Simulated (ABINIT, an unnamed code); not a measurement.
# Sr3AsN (Pm-3m): bands and cutoff in G0W0 with ABINIT

Wanted: a converged G0W0 gap of Sr3AsN (Pm-3m), or an estimate of the limit.

Program: ABINIT 10.8.3. Level of theory: PBEsol and many-body steps on it, plane waves. Results are calculated unless marked as measured.

## 1. Set-up

The structure is cubic, space group Pm-3m (No. 221). Conventional cell: a = 5.096 Å, b = 5.096 Å, c = 5.096 Å, α = 90.00°, β = 90.00°, γ = 90.00°. Nearest to Sr lie 2 N at 2.55 Å and 4 As at 3.60 Å and 8 Sr at 3.60 Å. Nearest to As lie 12 Sr at 3.60 Å. N has 6 Sr at 2.55 Å nearest. Farther neighbours and most contacts between anions are not listed.

The cell and positions are those that the Materials Project relaxed with its own functionals (PBE, PBE+U or r2SCAN), kept fixed.

## 2. Empty states on the mesh, 2×2×2 mesh, 267 bands

This step: ABINIT 10.8.3; DFT, PBEsol, plane waves, norm-conserving pseudopotentials.

The sums over transitions need many empty states on a uniform mesh; this step solves for them.

Contents of run.abi:

```
acell 3*1.0 Angstrom
rprim 
  5.095669390000 0.000000000000 0.000000000000
  0.000000000000 5.095669390000 0.000000000000
  0.000000000000 0.000000000000 5.095669390000
ntypat 3
znucl 38 33 7
natom 5
typat 1 1 1 2 3
xred 
  0.000000000000 0.500000000000 0.500000000000
  0.500000000000 0.000000000000 0.500000000000
  0.500000000000 0.500000000000 0.000000000000
  0.000000000000 0.000000000000 0.000000000000
  0.500000000000 0.500000000000 0.500000000000
pp_dirpath "pseudos"
pseudos "Sr.upf, As.upf, N.upf"
ecut 44
ngkpt 2 2 2
nshiftk 1
shiftk 0 0 0
kptopt 1
chksymbreak 0
iscf -2
irdden 1
istwfk *1
nband 267
nbdbuf 24
tolwfr 1e-09
nstep 60
prtvol 0
indata_prefix "in"
outdata_prefix "out"
tmpdata_prefix "tmp"
```

On the command line:

```
$ OMP_NUM_THREADS=1 mpirun -n 4 abinit run.abi > log
```

Numbers of over 12 decimals in the logs are rounded to 6 here.

The program printed:

```text
.Version 10.8.3 of ABINIT. v10.8.2 released Aug 2026.

 Symmetries : space group Pm -3 m (#221); Bravais cP (primitive cubic)
[... echo of the input left out ...]
== DATASET  1 ==================================================================
-   mpi_nproc: 4, omp_nthreads: 1 (-1 if OMP is not activated)

--- !DatasetInfo
iteration_state: {dtset: 1, }
dimensions: {natom: 5, nkpt: 4, mband: 267, nsppol: 1, nspinor: 1, nspden: 1, mpw: 12533, }
cutoff_energies: {ecut:  44.0, pawecutdg:  -1.0, }
[...]
2.82459    2.82459    2.83108    2.83108    2.83108    2.86775    2.86775    2.86775
   2.87459    2.88066    2.88066    2.88066    2.89557    2.89557    2.91915    2.91915
   2.97184    3.03850    3.09040
 prteigrs : prtvol=0 or 1, do not print more k-points.

== END DATASET(S) ==============================================================
================================================================================

 -outvars: echo values of variables after computation  --------
            nband         267
             nkpt           4
          spgroup         221
 [... the other variables as echoed above ...]

 Calculation completed.
```

The job ended after 3.5 min (4 MPI ranks of AMD EPYC 7R32 (Zen 2), shared host; peak memory 0.63 GiB).

This step gave:

```yaml
gap: 0.4030 eV
k_of_the_valence_top: 0, 0, 0
k_of_the_conduction_bottom: 0, 0, 0
least_direct_gap: 0.4030 eV
k_points_computed: 4
lowest_point_of_the_top_converged_band_above_the_valence_top: 69.5428 eV
```

On this mesh the gap is 0.403 eV.

The density comes from a self-consistent run that is not shown.

## 3. Screening, 2×2×2 mesh, 55 bands, screening to 62.6 eV

The RPA dielectric matrix is built and inverted for each q.

This step: RPA screening on PBEsol, plane waves, norm-conserving pseudopotentials.

Edit run.abi of step 2 so:

```diff
@@ -23,10 +23,11 @@
 chksymbreak 0
-iscf -2
-irdden 1
 istwfk *1
-nband 267
-nbdbuf 24
-tolwfr 1e-09
-nstep 60
-prtvol 0
+occopt 1
+irdwfk 1
+optdriver 3
+nband 55
+ecuteps 2.3
+inclvkb 2
+awtr 1
+symchi 1
 indata_prefix "in"
```

The program printed:

```text
.Version 10.8.3 of ABINIT. v10.8.2 released Aug 2026.

 Symmetries : space group Pm -3 m (#221); Bravais cP (primitive cubic)
[... echo of the input left out ...]
== DATASET  1 ==================================================================
-   mpi_nproc: 4, omp_nthreads: 1 (-1 if OMP is not activated)

--- !DatasetInfo
iteration_state: {dtset: 1, }
dimensions: {natom: 5, nkpt: 4, mband: 55, nsppol: 1, nspinor: 1, nspden: 1, mpw: 12533, }
cutoff_energies: {ecut:  44.0, pawecutdg:  -1.0, }
electrons: {nelect:   5.80000000E+01, charge:   0.00000000E+00, occopt:   1.00000000E+00, tsmear:   1.00000000E-02, }

 SCREENING: Calculation of the susceptibility and dielectric matrices

 Based on a program developped by R.W. Godby, V. Olevano, G. Onida, and L. Reining.
 Incorporated in ABINIT by V. Olevano, G.-M. Rignanese, and M. Torrent.
.Using double precision arithmetic ; gwpc =  8

[... cell and pseudopotentials left out ...]
--------------------------------------------------------------------------------

 ==== K-mesh for the wavefunctions ====
 Number of points in the irreducible wedge :     4
[... list of points left out ...]
 Together with 48 symmetry operations and time-reversal symmetry
 yields     8 points in the full Brillouin Zone.

 ==== Q-mesh for the screening function ====
 Number of points in the irreducible wedge :     4
[... list of points left out ...]
 Together with 48 symmetry operations and time-reversal symmetry
 yields     8 points in the full Brillouin Zone.

 setmesh: FFT mesh size selected  =    36x   36x   36
          total number of points  =        46656

 vcoul_init : cutoff-mode = AUXILIARY_FUNCTION
 q-points for optical limit:   1
     1)      0.000010    0.000020    0.000030

- screening: taking advantage of time-reversal symmetry
- Maximum band index for partially occupied states nbvw = 29
- Remaining bands to be divided among processors   nbcw = 26
- Number of bands treated by each node ~6

 Number of electrons calculated from density =   58.0000; Expected =   58.0000
 average of density, n =  0.064957
 r_s =    1.5432
 omega_plasma =   24.5850 [eV]

 calculating chi0 at frequencies [eV] :
  1    0.000000E+00    0.000000E+00
  2    0.000000E+00    2.458496E+01

--------------------------------------------------------------------------------
  q-point number  1        q = ( 0.000000, 0.000000, 0.000000) [r.l.u.]
--------------------------------------------------------------------------------
[... chi0 elements left out ...]
 For q-point:  0.000010 0.000020 0.000030
  dielectric constant = 173.3794
  dielectric constant without local fields = 191.4633

  Average fulfillment of the sum rule on Im[epsilon] for q-point    1 :     25.30  [%]
[... wings left out ...]
  q-point number  2        q = ( 0.500000, 0.000000, 0.000000) [r.l.u.]
--------------------------------------------------------------------------------
[... chi0 elements left out ...]
  Average fulfillment of the sum rule on Im[epsilon] for q-point    2 :     35.98  [%]

 [... 2 further q-points ...]
```

The job ended after 14 s (4 MPI ranks; peak memory 1.2 GiB; 55 s of CPU time).

Numbers from this step:

* ε∞ with local fields, on this mesh, along the program's q direction: 173.4
* the same without local fields: 191.5
* plasma frequency: 24.59 eV
* plane waves in the screening matrix: 147

Local fields lower ε∞ by 9 %. The value itself is an artefact of the mesh, where one narrow direct gap carries too much weight.

## 4. 55 bands, 62.6 eV

The self-energy is evaluated for the states that the input lists, and the levels follow from it, in one-shot runs by the linearised quasiparticle equation.

This step: G0W0 on PBEsol, plane waves, norm-conserving pseudopotentials.

Edit run.abi of step 3 so:

```diff
@@ -26,8 +26,15 @@
 irdwfk 1
-optdriver 3
+optdriver 4
 nband 55
+gwcalctyp 0
+ecutsigx 44
+symsigma 1
+nkptgw 1
+kptgw 
+  0.0000000000 0.0000000000 0.0000000000
+bdgw 
+  27 32
 ecuteps 2.3
-inclvkb 2
-awtr 1
-symchi 1
+irdscr 1
+ppmodel 1
 indata_prefix "in"
```

The program printed:

```text
.Version 10.8.3 of ABINIT. v10.8.2 released Aug 2026.

 Symmetries : space group Pm -3 m (#221); Bravais cP (primitive cubic)
[... echo of the input left out ...]
== DATASET  1 ==================================================================
-   mpi_nproc: 4, omp_nthreads: 1 (-1 if OMP is not activated)

--- !DatasetInfo
iteration_state: {dtset: 1, }
dimensions: {natom: 5, nkpt: 4, mband: 55, nsppol: 1, nspinor: 1, nspden: 1, mpw: 12533, }
cutoff_energies: {ecut:  44.0, pawecutdg:  -1.0, }
electrons: {nelect:   5.80000000E+01, charge:   0.00000000E+00, occopt:   1.00000000E+00, tsmear:   1.00000000E-02, }

 SIGMA: Calculation of the GW corrections

 Based on a program developped by R.W. Godby, V. Olevano, G. Onida, and L. Reining.
 Incorporated in ABINIT by V. Olevano, G.-M. Rignanese, and M. Torrent.
.Using double precision arithmetic ; gwpc =  8

[... cell and pseudopotentials left out ...]
--------------------------------------------------------------------------------

 ==== K-mesh for the wavefunctions ====
 Number of points in the irreducible wedge :     4
[... list of points left out ...]
 Together with 48 symmetry operations and time-reversal symmetry
 yields     8 points in the full Brillouin Zone.

 ==== Q-mesh for screening function ====
 Number of points in the irreducible wedge :     4
[... list of points left out ...]
 Together with 48 symmetry operations and time-reversal symmetry
 yields     8 points in the full Brillouin Zone.

 vcoul_init : cutoff-mode = AUXILIARY_FUNCTION
 q-points for optical limit:   1
     1)      0.000010    0.000020    0.000030
 setmesh: FFT mesh size selected  =    60x   60x   60
          total number of points  =       216000

 Number of electrons calculated from density =   58.0000; Expected =   58.0000
 average of density, n =  0.064957
 r_s =    1.5432
 omega_plasma =   24.5850 [eV]

 === KS Band Gaps ===
  >>>> For spin  1
   Minimum direct gap =   0.4031 [eV], located at k-point      :   0.0000  0.0000  0.0000
   Fundamental gap    =   0.4031 [eV], Top of valence bands at :   0.0000  0.0000  0.0000
                                       Bottom of conduction at :   0.0000  0.0000  0.0000
 SIGMA fundamental parameters:
 PLASMON POLE MODEL  1
 number of plane-waves for SigmaX                12533
 number of plane-waves for SigmaC and W            147
 number of plane-waves for wavefunctions         12533
 number of bands                                    55
 number of independent spin polarizations            1
 number of spinorial components                      1
 number of k-points in IBZ                           4
 number of q-points in IBZ                           4
 number of symmetry operations                      48
 number of k-points in BZ                            8
 number of q-points in BZ                            8
 number of frequencies for dSigma/dE                 9
 frequency step for dSigma/dE [eV]                0.25
 number of omega for Sigma on real axis              0
 max omega for Sigma on real axis  [eV]           0.00
 zcut for avoiding poles [eV]                     0.10

 EPSILON^-1 parameters (SCR file):
 dimension of the eps^-1 matrix on file            147
 dimension of the eps^-1 matrix used               147
 number of plane-waves for wavefunctions         12533
 number of bands                                    55
 number of q-points in IBZ                           4
 number of frequencies                               2
 number of real frequencies                          1
 number of imag frequencies                          1

 matrix elements of self-energy operator (all in [eV])

 Perturbative Calculation

--- !SelfEnergy_ee
iteration_state: {dtset: 1, }
kpoint     : [   0.000,    0.000,    0.000, ]
spin       : 1
KS_gap     :    0.403
QP_gap     :    0.703
Delta_QP_KS:    0.299
data: !SigmaeeData |
     Band     E0 <VxcDFT>   SigX SigC(E0)      Z dSigC/dE  Sig(E)    E-E0       E
       27   6.452 -15.300 -18.259   4.025   0.753  -0.329 -14.498   0.802   7.254
       28   6.452 -15.300 -18.259   4.025   0.753  -0.329 -14.498   0.802   7.254
       29   6.452 -15.300 -18.259   4.025   0.753  -0.329 -14.498   0.802   7.254
       30   6.855  -9.771  -5.438  -2.974   0.810  -0.234  -8.669   1.102   7.957
       31   6.898  -8.375  -3.998  -3.109   0.814  -0.229  -7.343   1.032   7.930
       32   6.898  -8.375  -3.998  -3.109   0.814  -0.229  -7.343   1.032   7.930

== END DATASET(S) ==============================================================
================================================================================

 -outvars: echo values of variables after computation  --------
           etotal      0.0000000000E+00
            nband          55
             nkpt           4
          spgroup         221
 [... the other variables as echoed above ...]

 Calculation completed.
```

Run time: 8.8 s. Hardware: 4 MPI ranks; peak memory 1.1 GiB.

This step gave:

```yaml
g0w0_gap_on_the_points_computed: 0.6760 eV
starting_gap_on_the_mesh: 0.4030 eV
k_of_the_valence_top: 0, 0, 0
k_of_the_conduction_bottom: 0, 0, 0
z_at_the_valence_top: 0.753
z_at_the_conduction_bottom: 0.814
least_direct_g0w0_gap_on_the_computed_points: 0.6760 eV
```

The gap on the mesh goes from 0.40 eV to 0.68 eV, a correction of +0.27 eV.

## 5. Screening, 2×2×2 mesh, 116 bands, screening to 114.3 eV

This step: RPA screening on PBEsol, plane waves, norm-conserving pseudopotentials.

Edit run.abi of step 4 so:

```diff
@@ -26,15 +26,8 @@
 irdwfk 1
-optdriver 4
-nband 55
-gwcalctyp 0
-ecutsigx 44
-symsigma 1
-nkptgw 1
-kptgw 
-  0.0000000000 0.0000000000 0.0000000000
-bdgw 
-  27 32
-ecuteps 2.3
-irdscr 1
-ppmodel 1
+optdriver 3
+nband 116
+ecuteps 4.2
+inclvkb 2
+awtr 1
+symchi 1
 indata_prefix "in"
```

The program printed:

```text
.Version 10.8.3 of ABINIT. v10.8.2 released Aug 2026.

 Symmetries : space group Pm -3 m (#221); Bravais cP (primitive cubic)
[... echo of the input left out ...]
== DATASET  1 ==================================================================
-   mpi_nproc: 4, omp_nthreads: 1 (-1 if OMP is not activated)

--- !DatasetInfo
iteration_state: {dtset: 1, }
dimensions: {natom: 5, nkpt: 4, mband: 116, nsppol: 1, nspinor: 1, nspden: 1, mpw: 12533, }
cutoff_energies: {ecut:  44.0, pawecutdg:  -1.0, }
electrons: {nelect:   5.80000000E+01, charge:   0.00000000E+00, occopt:   1.00000000E+00, tsmear:   1.00000000E-02, }

 SCREENING: Calculation of the susceptibility and dielectric matrices

 Based on a program developped by R.W. Godby, V. Olevano, G. Onida, and L. Reining.
 Incorporated in ABINIT by V. Olevano, G.-M. Rignanese, and M. Torrent.
.Using double precision arithmetic ; gwpc =  8

[... cell and pseudopotentials left out ...]
--------------------------------------------------------------------------------

 ==== K-mesh for the wavefunctions ====
 Number of points in the irreducible wedge :     4
[... list of points left out ...]
 Together with 48 symmetry operations and time-reversal symmetry
 yields     8 points in the full Brillouin Zone.

 ==== Q-mesh for the screening function ====
 Number of points in the irreducible wedge :     4
[... list of points left out ...]
 Together with 48 symmetry operations and time-reversal symmetry
 yields     8 points in the full Brillouin Zone.

 setmesh: FFT mesh size selected  =    40x   40x   40
          total number of points  =        64000

 vcoul_init : cutoff-mode = AUXILIARY_FUNCTION
 q-points for optical limit:   1
     1)      0.000010    0.000020    0.000030

- screening: taking advantage of time-reversal symmetry
- Maximum band index for partially occupied states nbvw = 29
- Remaining bands to be divided among processors   nbcw = 87
- Number of bands treated by each node ~21

 Number of electrons calculated from density =   58.0000; Expected =   58.0000
 average of density, n =  0.064957
 r_s =    1.5432
 omega_plasma =   24.5850 [eV]

 calculating chi0 at frequencies [eV] :
  1    0.000000E+00    0.000000E+00
  2    0.000000E+00    2.458496E+01

--------------------------------------------------------------------------------
  q-point number  1        q = ( 0.000000, 0.000000, 0.000000) [r.l.u.]
--------------------------------------------------------------------------------
[... chi0 elements left out ...]
 For q-point:  0.000010 0.000020 0.000030
  dielectric constant = 173.3966
  dielectric constant without local fields = 191.5514

  Average fulfillment of the sum rule on Im[epsilon] for q-point    1 :     48.11  [%]
[... wings left out ...]
  q-point number  2        q = ( 0.500000, 0.000000, 0.000000) [r.l.u.]
--------------------------------------------------------------------------------
[... chi0 elements left out ...]
  Average fulfillment of the sum rule on Im[epsilon] for q-point    2 :     54.01  [%]

 [... 2 further q-points ...]
```

Run time: 36 s. Hardware: 4 MPI ranks; peak memory 1.7 GiB.

This step gave:

| Quantity | Value |
| --- | --- |
| ε∞ with local fields, on this mesh, along the program's q direction | 173.4 |
| the same without local fields | 191.6 |
| plasma frequency | 24.59 eV |
| plane waves in the screening matrix | 365 |

(Part 1 of 2 ends here.)

[Paths, hosts, dates, memory and timing lines, banners, echoed tables and standing remarks are left out of the program output.]

[Logs are printed without paths, hosts, clocks, repeated set-up lines and the standing remarks that a program may print on its own settings, such as how far it seeks lower states.]

[Runs of the session that timed out or met a known fault of the program may be left out.]

[Hosts, paths, dates, database ids (printed as entryN), source tags and the programs' standing remarks are cut or masked in the printed files.]

[G0W0 gaps are taken among the corrected bands and points alone; a level outside them can change the order at an edge.]

[Where the unnamed code stands beside ABINIT at settings called matched, ABINIT's density can come from a denser mesh and the files from another edition; pairs whose starting gaps differed by over 0.03 eV were left out, so agreement reads better than it is.]
